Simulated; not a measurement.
# Angle-resolved view of monolayer CdCl2

Wanted: the bands by layer, the work function or ionisation potential, and valence spectra of monolayer CdCl2.

Program: an electronic-structure code. Level of theory: DFT, PBEsol, plane-wave PAW, default files, scalar-relativistic, in the first sound run; inputs show where later runs differ. Results are calculated unless marked as measured.

## (1) The starting structure

The structure is tetragonal, space group P-4m2 (No. 115). The conventional cell has a = 4.077 Å, b = 4.077 Å, c = 5.347 Å, α = 90.00°, β = 90.00°, γ = 90.00°. Nearest to Cd lie 4 Cl at 2.49 Å. Nearest to Cl lie 2 Cd at 2.49 Å. Farther neighbours and most contacts between anions are not listed.

## (2) The crystal that the slab is cut from

The crystal itself, as given and without relaxation, is the reference for what the surface changes.

The input, input.yaml:

```yaml
crystal:
  lattice:
    - [4.07707569, 0.0, 0.0]
    - [0.0, 4.07707569, 0.0]
    - [0.0, 0.0, 5.34655553]
  atoms:
    - { symbol: Cd, position: [0.5, 0.5, 0.5] }
    - { symbol: Cl, position: [0.5, 0.0, 0.76885136] }
    - { symbol: Cl, position: [0.0, 0.5, 0.23114864] }
kpoints:
  mp_grid: { grid: [6, 6, 4] }
scf:
  occupations: { method: fermi_dirac, width: 0.02 }
  n_extra_bands: 4
hamiltonian:
  xc: pbesol
  pseudopotentials: { kind: paw }
output:
  forces: true
  stress: true
```

Launch:

```sh
$ dft run input.yaml --threads 2 --pin off --max-ram 4096MiB --backend cpu --events-out ev --progress --plain --runs-dir out
```

Numbers of over 12 decimals in the logs are rounded to 6 here.

Output:

```text
scf.n_extra_bands = 4 over 17 filled bands (N_el = 34.0): the run solves 21 bands
Engine: dft, x86_64-unknown-linux-gnu
Pseudopotentials: kind: paw
Pseudopotential: Cd, paw, valence charge 20, recommended cutoff 420 eV (normal), Cd.paw
Pseudopotential: Cl, paw, valence charge 7, recommended cutoff 420 eV (normal), Cl.paw
Functional definition: PBEsol
  exchange = pbesol_x
  correlation = pbesol_c
Crystal: 3 atoms, lattice volume = 88.873 Å³
Basis set: ecut = 420 eV, 1753 PW (Γ), exchange–correlation on 60×60×72 points (8 copies of the dense FFT grid, shifted against one another)
Bands: 21, of which v1, the nominal top of the filled ones, is band 17 counted from 1 (16 counted from 0)
Symmetry: 8 space group operations
Space group: P-4m2 (ITA 115), of the structure as read, at distance tolerance 4.5e-5 Å
k-points: 30 of 144 (time reversal used)
Non-local potential: Cd, projectors of the file, l = 0: 3, l = 1: 2, l = 2: 2, l = 3: 1
Non-local potential: Cl, projectors of the file, l = 0: 2, l = 1: 2, l = 2: 2
PAW form: soft (Blöchl's): semilocal exchange-correlation on the pseudo side does not see the compensation charge
PAW frozen core: Cd, regenerated for the run's functional, and the local potential with it (the file was generated under x = pbe(κ = 0.804, μ = 0.219515), c = pbe(β = 0.066725))
PAW frozen core: Cl, regenerated for the run's functional, and the local potential with it (the file was generated under x = pbe(κ = 0.804, μ = 0.219515), c = pbe(β = 0.066725))
PAW one-centre angular grid: Cd, 590 points (default); XC on 64 Gauss nodes
PAW one-centre angular grid: Cl, 110 points (default); XC on 64 Gauss nodes
Initial density: superposition of atomic densities (neutral atoms: chi_scale 0, normalization atom), corrected by the library's trained network
Initial wavefunctions: pseudopotential atomic-orbital guess
Functional: x = pbesol(κ = 0.804, μ = 0.123457), c = pbesol(β = 0.046)
SCF iter   1: F=—  HF=-10308.678505 eV  |F-HF|=—  |Δ(HF+E_count)|=         —  Δρ=3.85e-3  dr2=1.65e-2  ethr=1.77e-3  ⟨swp⟩=6.2  Hψ=3071  notcnv=0
preconditioner: auto → Resta (q_TF=auto, 2.325 Å⁻¹)  ε∞=3.7  [insulator: Δε(μ)=2.854 eV  Ē_g=12.187 eV  σ=0.020 eV  W_gap=1.00  n_scr=18 (ndim 8)  ℏωp=20.1 eV  f_vac=0.191  D(μ)=0.00/eV (n_scr^D=0)  ε∞_Penn≈3.7]
SCF iter   2: F=—  HF=-10308.674780 eV  |F-HF|=—  |Δ(HF+E_count)|=   3.72e-3  Δρ=1.46e-3  dr2=2.50e-3  ethr=4.86e-5  ⟨swp⟩=2.4  Hψ=1261  notcnv=0
SCF iter   3: F=—  HF=-10308.674283 eV  |F-HF|=—  |Δ(HF+E_count)|=   4.97e-4  Δρ=3.63e-4  dr2=8.88e-5  ethr=7.35e-6  ⟨swp⟩=2.2  Hψ=1034  notcnv=0
SCF iter   4: F=—  HF=-10308.674350 eV  |F-HF|=—  |Δ(HF+E_count)|=   6.70e-5  Δρ=1.04e-4  dr2=1.91e-5  ethr=2.61e-7  ⟨swp⟩=2.1  Hψ=828  notcnv=0
SCF iter   5: F=—  HF=-10308.674359 eV  |F-HF|=—  |Δ(HF+E_count)|=   8.62e-6  Δρ=3.32e-5  dr2=1.25e-6  ethr=5.61e-8  ⟨swp⟩=2.0  Hψ=813  notcnv=0
SCF iter   6: F=—  HF=-10308.674362 eV  |F-HF|=—  |Δ(HF+E_count)|=   3.02e-6  Δρ=1.69e-5  dr2=2.06e-7  ethr=3.68e-9  ⟨swp⟩=2.0  Hψ=1069  notcnv=0
SCF iter   7: F=-10308.674362 eV  HF=-10308.674362 eV  |F-HF|=1.84e-8  |Δ(HF+E_count)|=   1.69e-7  Δρ=3.30e-6  dr2=1.44e-8  ethr=2.94e-10  ⟨swp⟩=4.0  Hψ=2124  notcnv=0
SCF 1 converged in 7 iterations: F = -10308.674362 eV  dr2 = 1.44e-8
  greatest PAW one-centre occupation: 1.000 electrons in one spin orbital (limit 2), on the Cd atom at site 0 (counted from 0), in its partial waves of l = 0
SCF converged after 7 iterations
Free energy (F): -10308.674362 eV
Harris-Foulkes:  -10308.674362 eV  (|F-HF|=1.84e-8)
Internal energy: -10308.674362 eV  (E = F + TS)
E sigma→0 (E₀):  -10308.674362 eV
Fermi energy:    3.489218 eV
--- Per-component energies (eV) ---
  E_band       = -629.963248
  E_kinetic    = 824.274389
  E_local      = -5138.569717  (includes V_loc(G=0)·N_el)
  E_nonlocal   = 96.021351
  E_hartree    = 2292.682877
  E_xc         = -385.131736
  E_vxc        = -460.703129  (∫ρ·V_xc dr)
  E_paw        = -5298.792577  (= ΣΔE_a)
  E_vpaw       = -536.355640  (= ΣTr[D̂ρ^β])
  E_aug_tail   = 0.000201  (compensation charges beyond the density's cutoff)
  E_ewald      = -2699.657975
  E_core_change = 0.498824  (= ΣΔE_core)
  E_smearing   = -0.000000  (= −TS)
  E_closure    = 0.000000  (closes the sum)
  Σ components = -10308.674362   (vs F -10308.674362, Δ=0.00e0)
--- Forces (eV/Å), atoms counted from 1 ---
  atom   1  Cd    -0.00000000     0.00000000     0.00000000
  atom   2  Cl     0.00000000     0.00000000    -0.18021284
  atom   3  Cl     0.00000000    -0.00000000     0.18021284
  max |Σ_I F_I| component: 1.33e-16 eV/Å
--- Stress (GPa, compression-positive) ---
       -1.144721       0.000000       0.000000
        0.000000      -1.144721      -0.000000
        0.000000      -0.000000      -0.821197
  P = ⅓ Tr σ = -1.0369 GPa (-10.369 kbar)
```

Wall time 2.2 s (2 threads of Intel Xeon Platinum 8259CL at 2.50GHz (Skylake/Cascade Lake), shared host); peak memory 0.44 GiB.

Reading the cycles: dr2 is the Hartree energy of the density residual (eV), the measure of convergence; HF is the Harris–Foulkes estimate of the energy, which meets the free energy F at convergence.

Numbers from this step:

* free energy: -10308.6744 eV
* Fermi energy: 3.489 eV
* gap by band count: 2.916 eV
* symmetry operations: 8
* pressure: -1.037 GPa

The largest force, 0.18 eV/Å, shows that the atoms would still move at this level, mesh and basis.

## (3) Relaxation

System of this step: CdCl2. The cell holds 3 atoms: 2 Cl and 1 Cd. Cell: a = 4.077 Å, b = 4.077 Å, c = 17.875 Å, α = 90.0°, β = 90.0°, γ = 90.0°. It derives from CdCl2. How the cell was made: sheets cut from a layered crystal; 1 sheet. Regions: L1, 1 atom (1 Cl); L2, 1 atom (1 Cd); L3, 1 atom (1 Cl). Vacuum lies along c.

The cut or typed positions aren't at rest, and spectra shift with geometry, so the relaxation comes first. A dispersion term is on.

The input, input.yaml:

```yaml
crystal:
  lattice:
    - [4.07707569, 0.0, 0.0]
    - [0.0, 4.07707569, 0.0]
    - [0.0, 0.0, 17.8748574511]
  atoms:
    - { symbol: Cl, position: [0.5, 0.0, 0.580416234] }
    - { symbol: Cd, position: [0.5, 0.5, 0.5] }
    - { symbol: Cl, position: [0.0, 0.5, 0.419583766] }
kpoints:
  mp_grid: { grid: [6, 6, 1] }
scf:
  occupations: { method: fermi_dirac, width: 0.02 }
  n_extra_bands: 8
hamiltonian:
  xc: pbesol
  pseudopotentials: { kind: paw }
  dispersion: d3bj
output:
  forces: true
  write_potential: true
  volumetric_format: []
relax:
  f_tol: 0.03
  max_steps: 45
  cell: { fix: [c, alpha, beta] }
```

Output:

```text
[...]
Crystal: 3 atoms, lattice volume = 297.126 Å³
Basis set: ecut = 420 eV, 5851 PW (Γ), exchange–correlation on 60×60×240 points (8 copies of the dense FFT grid, shifted against one another)
Bands: 25, of which v1, the nominal top of the filled ones, is band 17 counted from 1 (16 counted from 0)
Symmetry: 8 space group operations
[...]
k-points: 10 of 36
[...]
SCF iter   1: F=—  HF=-10308.957608 eV  |F-HF|=—  |Δ(HF+E_count)|=         —  Δρ=2.01e-3  dr2=1.48e-2  ethr=1.77e-3  ⟨swp⟩=8.8  Hψ=1463  notcnv=0
[...]
SCF iter   6: F=-10308.954225 eV  HF=-10308.954225 eV  |F-HF|=3.13e-10  |Δ(HF+E_count)|=   7.64e-7  Δρ=5.25e-6  dr2=9.56e-8  ethr=2.94e-10  ⟨swp⟩=8.2  Hψ=1558  notcnv=0
SCF 1 converged in 6 iterations: F = -10308.954225 eV  dr2 = 9.56e-8
[...]
relax step   1: F+E_penalty+E_count = -10308.95422458 eV  Δ(F+E_penalty+E_count) = +0.000e0 eV  max|allowed force component| = 1.772e-1 eV/Å  Δτ_max = 0.0000 Å  P = -0.480 GPa  Ω = 297.126 Å³  fix = [c, alpha, beta]  reactions: c -0.277 GPa  (6 SCF iters, dr2 threshold 1.00e-7 eV, accepted)
Crystal: 3 atoms, lattice volume = 289.914 Å³
Basis set: ecut = 420 eV, 5691 PW (Γ), exchange–correlation on 60×60×240 points (8 copies of the dense FFT grid, shifted against one another)
[...]
iter 1 solved again at ethr=1.09e-6 eV; its pass at ethr=3.10e-3 eV (dr2=3.72e-4 eV) is discarded
[...]
SCF iter   5: F=-10308.974713 eV  HF=-10308.974713 eV  |F-HF|=4.39e-9  |Δ(HF+E_count)|=   9.59e-8  Δρ=3.52e-6  dr2=3.12e-8  ethr=8.82e-10  ⟨swp⟩=9.0  Hψ=1425  notcnv=0
SCF 2 converged in 5 iterations: F = -10308.974713 eV  dr2 = 3.12e-8
relax step   2: F+E_penalty+E_count = -10308.97471321 eV  Δ(F+E_penalty+E_count) = -2.049e-2 eV  max|allowed force component| = 2.793e-2 eV/Å  Δτ_max = 0.0100 Å  P = -0.148 GPa  Ω = 289.914 Å³  energy of the carried Pulay correction = +1.923e-4 eV  fix = [c, alpha, beta]  reactions: c +0.042 GPa  (5 SCF iters, dr2 threshold 3.00e-7 eV, accepted)
Crystal: 3 atoms, lattice volume = 278.200 Å³
Basis set: ecut = 420 eV, 5483 PW (Γ), exchange–correlation on 60×60×240 points (8 copies of the dense FFT grid, shifted against one another)
[...]
SCF iter   6: F=-10308.988848 eV  HF=-10308.988848 eV  |F-HF|=8.89e-9  |Δ(HF+E_count)|=   2.05e-7  Δρ=1.83e-6  dr2=4.27e-9  ethr=4.35e-10  ⟨swp⟩=9.0  Hψ=1451  notcnv=0
SCF 3 converged in 6 iterations: F = -10308.988848 eV  dr2 = 4.27e-9
relax step   3: F+E_penalty+E_count = -10308.98884825 eV  Δ(F+E_penalty+E_count) = -1.414e-2 eV  max|allowed force component| = 8.144e-2 eV/Å  Δτ_max = 0.0371 Å  P = +0.032 GPa  Ω = 278.200 Å³  energy of the carried Pulay correction = +5.151e-4 eV  fix = [c, alpha, beta]  reactions: c +0.135 GPa  (6 SCF iters, dr2 threshold 1.48e-7 eV, accepted)
[...]
relax step   4: F+E_penalty+E_count = -10308.99315645 eV  Δ(F+E_penalty+E_count) = -4.308e-3 eV  max|allowed force component| = 6.154e-3 eV/Å  Δτ_max = 0.0448 Å  P = +0.015 GPa  Ω = 269.683 Å³  energy of the carried Pulay correction = +7.581e-4 eV  fix = [c, alpha, beta]  reactions: c +0.008 GPa  (6 SCF iters, dr2 threshold 3.00e-7 eV, accepted)
Basis set: ecut = 420 eV, 5339 PW (Γ), exchange–correlation on 54×54×240 points (8 copies of the dense FFT grid, shifted against one another)
[...]
SCF iter   1: F=—  HF=-10308.992565 eV  |F-HF|=—  |Δ(HF+E_count)|=         —  Δρ=7.44e-5  dr2=2.34e-6  ethr=2.57e-6  ⟨swp⟩=3.5  Hψ=2100  notcnv=0
eigensolver tolerance schedule: the retry pair's looser diagonalisation over-reported the residual by 371.55 of it (diagonalisation noise at 0.44 of the residual, at the tolerance the schedule requests for it); recorded, not acted on — ethr = c·dr2/N_el stays at c = 1.0e-1
[...]
SCF iter   2: F=—  HF=-10308.992387 eV  |F-HF|=—  |Δ(HF+E_count)|=   1.78e-4  Δρ=3.36e-5  dr2=6.09e-7  ethr=6.89e-9  ⟨swp⟩=2.1  Hψ=417  notcnv=0
[...]
SCF iter   6: F=-10308.992387 eV  HF=-10308.992387 eV  |F-HF|=3.64e-12  |Δ(HF+E_count)|=  2.69e-10  Δρ=7.13e-8  dr2=8.12e-12  ethr=1.00e-12  ⟨swp⟩=11.5  Hψ=1322  notcnv=0
SCF 5 converged in 6 iterations: F = -10308.992387 eV  dr2 = 8.12e-12
relax step   5: F+E_penalty+E_count = -10308.99238718 eV  Δ(F+E_penalty+E_count) = +7.693e-4 eV  max|allowed force component| = 6.293e-3 eV/Å  Δτ_max = 0.0000 Å  P = +0.015 GPa  Ω = 269.683 Å³  fix = [c, alpha, beta]  reactions: c +0.009 GPa  stress off target by 1.80e-2 GPa on what of the cell is left free  SCF on the basis re-selected at this cell (its energy is not comparable with the rows above)  (6 SCF iters)
basis re-selected at this cell: Δ(F+E_penalty+E_count) = +7.693e-4 eV, ΔP = -0.000 GPa vs the last step (what re-selecting the basis moved, of the pressure what is left beyond the Pulay correction that the steps carried, after the strain that the cell walked since its last selection, with what the two solves' SCF thresholds leave and, on support functions, any second-order correction that the steps lacked; it is no measure of the basis error at this ecutwfc). The dense FFT grid was sized anew with the basis: this SCF ran on 27×27×120 points, the steps before it on 30×30×120, so part of this shift can come from that change (see relax.cell in the input reference). [rest of the remark cut]
WARN: The output density's exchange-correlation potential varies sharply where the density is thin. Do not read a vacuum level from v_tot or v_xc, or from such a field of the output density. On a cell that repeats whose density bears no net charge and no dipole along the vacuum's axis use v_es (v_loc + v_h of the components); under efield.dipole_correction with no amplitude use v_es + v_field, which holds any externa [...]
SCF converged after 6 iterations
Free energy (F): -10308.992387 eV
[...]
Internal energy: -10308.992387 eV  (E = F + TS)
E sigma→0 (E₀):  -10308.992387 eV
Fermi energy:    -2.763263 eV
[...]
--- Forces (eV/Å), atoms counted from 1 ---
  atom   1  Cl     0.00000000     0.00000000     0.00629329
  atom   2  Cd     0.00000000     0.00000000     0.00000000
  atom   3  Cl     0.00000000     0.00000000    -0.00629329
  max |Σ_I F_I| component: 0.00e0 eV/Å
--- Stress (GPa, compression-positive) ---
        0.018035       0.000000       0.000000
        0.000000       0.018035       0.000000
        0.000000       0.000000       0.008743
  P = ⅓ Tr σ = 0.0149 GPa (0.149 kbar)
--- Band table (eV; the first three rows and the last of 10) ---
  k-point 0: bands = [... 13 lower, -5.5903, -5.0908, -4.6319, -4.6319, -0.9281, 1.3673, 3.0074, 3.1513, ... 4 higher]
  k-point 1: bands = [... 13 lower, -5.5028, -5.1466, -4.8951, -4.6397, -0.5209, 1.9475, 3.1172, 3.3051, ... 4 higher]
  k-point 2: bands = [... 13 lower, -5.4068, -5.3104, -5.1409, -4.6715, 0.0878, 2.6314, 3.1885, 3.9440, ... 4 higher]
  k-point 9: bands = [... 13 lower, -5.8621, -5.8621, -5.6416, -5.5235, 1.4027, 2.0626, 2.0626, 4.8332, ... 4 higher]
--- Relaxed structure (4 steps of the walk, 4 accepted, 1 SCFs on fresh bases) ---
  F+E_penalty+E_count = -10308.99238718 eV   max|allowed force component| = 6.293e-3 eV/Å   (the final SCF, on the basis selected at the relaxed cell)
  cell:  # Å, volume = 269.6829 Å³
    - [3.884234, 0, 0.0]
    - [0, 3.884234, 0.0]
    - [0.0, 0.0, 17.8748574511]
  atoms:
    - { symbol: Cl, position: [0.5, 0, 0.584436] }
    - { symbol: Cd, position: [0.5, 0.5, 0.5] }
    - { symbol: Cl, position: [0, 0.5, 0.415564] }
```

It took 13 s on 2 threads; peak memory 0.53 GiB; 24 s of CPU time.

Relaxation path:

| step | energy less that of the first step (eV) | largest force component (eV/Å) | pressure (GPa) | volume (Å³) |
| --- | --- | --- | --- | --- |
| 1 | 0.0000 | 0.1772 | -0.48 | 297.13 |
| 2 | -0.0205 | 0.0279 | -0.15 | 289.91 |
| 3 | -0.0346 | 0.0814 | 0.03 | 278.20 |
| 4 | -0.0389 | 0.0062 | 0.02 | 269.68 |
| 5* | -0.0382 | 0.0063 | 0.01 | 269.68 |

Relaxation steps marked * repeat the geometry before them on a plane-wave basis chosen anew for their cell, so energy and pressure can jump there.

Forces are held to the 8 operations that the run works with; a distortion that breaks them can't arise in this run.

| cell as run | before | after | change |
| --- | --- | --- | --- |
| a (Å) | 4.077 | 3.884 | -4.7 % |
| b (Å) | 4.077 | 3.884 | -4.7 % |

The atoms that moved most (Å, along periodic axes as changes of fractional coordinates times the final cell, across vacuum about the mean position):

| atom | dx | dy | dz | length |
| --- | --- | --- | --- | --- |
| Cl3 | 0.000 | 0.000 | -0.072 | 0.072 |
| Cl1 | 0.000 | 0.000 | 0.072 | 0.072 |

Final coordinates:

```xyz
3
Lattice="3.8842 0.0000 0.0000 0.0000 3.8842 0.0000 0.0000 0.0000 17.8749" Properties=species:S:1:pos:R:3
Cl    1.9421    0.0000   10.4467
Cd    1.9421    1.9421    8.9374
Cl    0.0000    1.9421    7.4281
```

This step gave:

* free energy: -10308.9924 eV
* Fermi energy: -2.763 eV
* pressure: 0.01494 GPa
* gap on the k-mesh: 3.704 eV
* ionisation potential, upper face: 7.874 eV
* upper vacuum level less the lowest empty level (Kohn–Sham affinity): 4.170 eV
* ionisation potential, lower face: 7.874 eV

The relaxation ends with a largest force component of 0.0063 eV/Å.

## (4) Bands by layer

The main run: bands along the zone's path, the projected DOS and the planar potential.

The input, input.yaml:

```yaml
crystal:
  lattice:
    - [3.8842339574, 0.0, 0.0]
    - [0.0, 3.8842339574, 0.0]
    - [0.0, 0.0, 17.8748574511]
  atoms:
    - { symbol: Cl, position: [0.5, 0.0, 0.5844364629] }
    - { symbol: Cd, position: [0.5, 0.5, 0.5] }
    - { symbol: Cl, position: [0.0, 0.5, 0.4155635371] }
kpoints:
  mp_grid: { grid: [8, 8, 1] }
scf:
  occupations: { method: fermi_dirac, width: 0.02 }
  n_extra_bands: 8
hamiltonian:
  xc: pbesol
  pseudopotentials: { kind: paw }
output:
  forces: true
  write_potential: true
  volumetric_format: []
  efg: { contact_densities: true }
  dos:
    projected: true
    de: 0.05
    e_range: [-30, 12]
    method: { smearing: { sigma: 0.12, scheme: gaussian } }
  eigenstates:
    kpoints:
      - [0.5, 0.5, 0.0]
      - [0.475, 0.475, 0.0]
      - [0.45, 0.45, 0.0]
      - [0.425, 0.425, 0.0]
      - [0.4, 0.4, 0.0]
      - [0.375, 0.375, 0.0]
      # [... 40 more points ...]
      - [0.5, 0.42857143, 0.0]
      - [0.5, 0.46428571, 0.0]
    e_range: [-8.0, 6.0]
    unfold:
      supercell_matrix: [[1, 0, 0], [0, 1, 0], [0, 0, 1]]
      layers:
        axis: 3
        edges: [0.195806, 0.439688, 0.459792, 0.540208, 0.560312, 0.804194]
```

Output:

```text
[...]
Cd: output.efg is read without spin–orbit coupling, which moves field gradients at and beside such atoms by some per cent and up to a factor of two; PAW files take it under magnetization.noncollinear and magnetization.spin_orbit
[...]
Crystal: 3 atoms, lattice volume = 269.683 Å³
Basis set: ecut = 420 eV, 5339 PW (Γ), exchange–correlation on 54×54×240 points (8 copies of the dense FFT grid, shifted against one another)
Bands: 25, of which v1, the nominal top of the filled ones, is band 17 counted from 1 (16 counted from 0)
Symmetry: 8 space group operations
[...]
k-points: 15 of 64
[...]
SCF iter   1: F=—  HF=-10308.667642 eV  |F-HF|=—  |Δ(HF+E_count)|=         —  Δρ=2.22e-3  dr2=1.56e-2  ethr=1.77e-3  ⟨swp⟩=9.3  Hψ=2212  notcnv=0
[...]
SCF iter   6: F=-10308.664239 eV  HF=-10308.664239 eV  |F-HF|=6.57e-8  |Δ(HF+E_count)|=   1.04e-6  Δρ=4.74e-6  dr2=5.41e-8  ethr=2.94e-10  ⟨swp⟩=18.3  Hψ=3117  notcnv=0
SCF 1 converged in 6 iterations: F = -10308.664239 eV  dr2 = 5.41e-8
[...]
NSCF: frozen V_eff on 48 k-points
[...]
SCF converged after 6 iterations
Free energy (F): -10308.664239 eV
[...]
Internal energy: -10308.664239 eV  (E = F + TS)
E sigma→0 (E₀):  -10308.664239 eV
Fermi energy:    -2.760446 eV
[...]
--- Forces (eV/Å), atoms counted from 1 ---
  atom   1  Cl     0.00000000     0.00000000     0.02938121
  atom   2  Cd    -0.00000000     0.00000000     0.00000000
  atom   3  Cl    -0.00000000     0.00000000    -0.02938121
  max |Σ_I F_I| component: 1.62e-27 eV/Å
--- PAW observables at the nuclei: V_zz in 10²¹ V/m², potentials from the cell's mean, atoms counted from 1 ---
  atom   1  Cl V_zz =   -12.756509   η = 0.5620   by run symmetry: allowed
            electrostatic potential = -1765.977334 V   contact ρ = 24018.533141 e/Å³
  atom   2  Cd V_zz =    -0.895706   η = 0.0000   by run symmetry: allowed
            electrostatic potential = -7693.046436 V   contact ρ = 1034354.052306 e/Å³
  atom   3  Cl V_zz =   -12.756509   η = 0.5620   by run symmetry: allowed
            electrostatic potential = -1765.977334 V   contact ρ = 24018.533141 e/Å³
--- Band table (eV; the first three rows and the last of 15) ---
  k-point 0: bands = [... 13 lower, -5.5904, -5.0909, -4.6320, -4.6320, -0.9281, 1.3673, 3.0061, 3.1506, ... 4 higher]
  k-point 1: bands = [... 13 lower, -5.5397, -5.1124, -4.8033, -4.6361, -0.6780, 1.7112, 3.1039, 3.2303, ... 4 higher]
  k-point 2: bands = [... 13 lower, -5.4105, -5.2786, -5.0364, -4.6523, -0.1890, 2.4827, 2.9664, 3.5734, ... 4 higher]
  k-point 14: bands = [... 13 lower, -5.8622, -5.8622, -5.6417, -5.5236, 1.4026, 2.0626, 2.0626, 4.8335, ... 4 higher]
```

The job ended after 15 s (2 threads; peak memory 0.62 GiB; 28 s of CPU time).

Numbers from this step:

| Quantity | Value |
| --- | --- |
| free energy | -10308.6642 eV |
| Fermi energy | -2.760 eV |
| zero of energy | valence-band maximum |
| share of occupied states in no projected shell | 0.0078 of the occupied states in the window |

(Part 1 of 3 ends here.)

[Logs are printed without paths, hosts, clocks, repeated set-up lines and the standing remarks that a program may print on its own settings, such as how far it seeks lower states.]

[Hosts, paths, dates, database ids (printed as entryN), source tags and the programs' standing remarks are cut or masked in the printed files.]

[Maps of the electrostatic potential energy from the program leave out the sawtooth potential of an applied field or a dipole correction, so their vacuum need not be flat; work functions include it.]
